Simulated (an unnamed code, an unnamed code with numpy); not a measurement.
Records of electronic-structure calculations.

```json
{"subject": "Carriers in SnO2", "lattice_ang": [[3.1914, 0.0, -0.0], [-1.5957, 2.7638, 0.0], [-0.0, 0.0, 12.5847]], "atoms": [["Sn", 1.0, 1.0, 0.5], ["Sn", 1.0, 1.0, 0.0], ["O", 0.6667, 0.3333, 0.4201], ["O", 0.6667, 0.3333, 0.0799], ["O", 0.3333, 0.6667, 0.5799], ["O", 0.3333, 0.6667, 0.9201]], "method": "DFT PBEsol, scalar-relativistic, plane waves, PAW; PAW set soft_1", "program": "unnamed code and the unnamed code with numpy post-processing", "settings_of_one_run": "cutoff 600 eV, 9×9×2 k-mesh, fixed occupations, PAW set soft 1", "cost": "8 runs, 82 s in all on 4 threads of Arm Neoverse V1, shared host (the runs of this entry)", "notes": "Semilocal functionals usually give gaps that are too small, and light masses that are too light along with them. Spin–orbit coupling is left out, which can shift and split bands of the heavier elements.", "results": {"gap": "2.623 eV, indirect", "valence_band_maximum": "Γ–K at 0.72", "conduction_band_minimum": "Γ", "electron_masses_m": "0.335, 0.335, 1.35", "hole_masses_m": "2.96, 4.88, 7.18", "hole_valleys": "6", "seebeck_coefficient_at_300_k_n_type_1e19_cm_minus3_x_y_z": "-221, -221, -222 µV/K", "seebeck_coefficient_at_300_k_p_type_1e19_cm_minus3_x_y_z": "647, 647, 628 µV/K"}}
```

[Launcher and loader lines and one remark on files are left out of these logs.]

[Logs are printed without paths, hosts, clocks, repeated set-up lines and the standing remarks that a program may print on its own settings, such as how far it seeks lower states.]

[Hosts, paths, dates, database ids (printed as entryN), source tags and the programs' standing remarks are cut or masked in the printed files.]
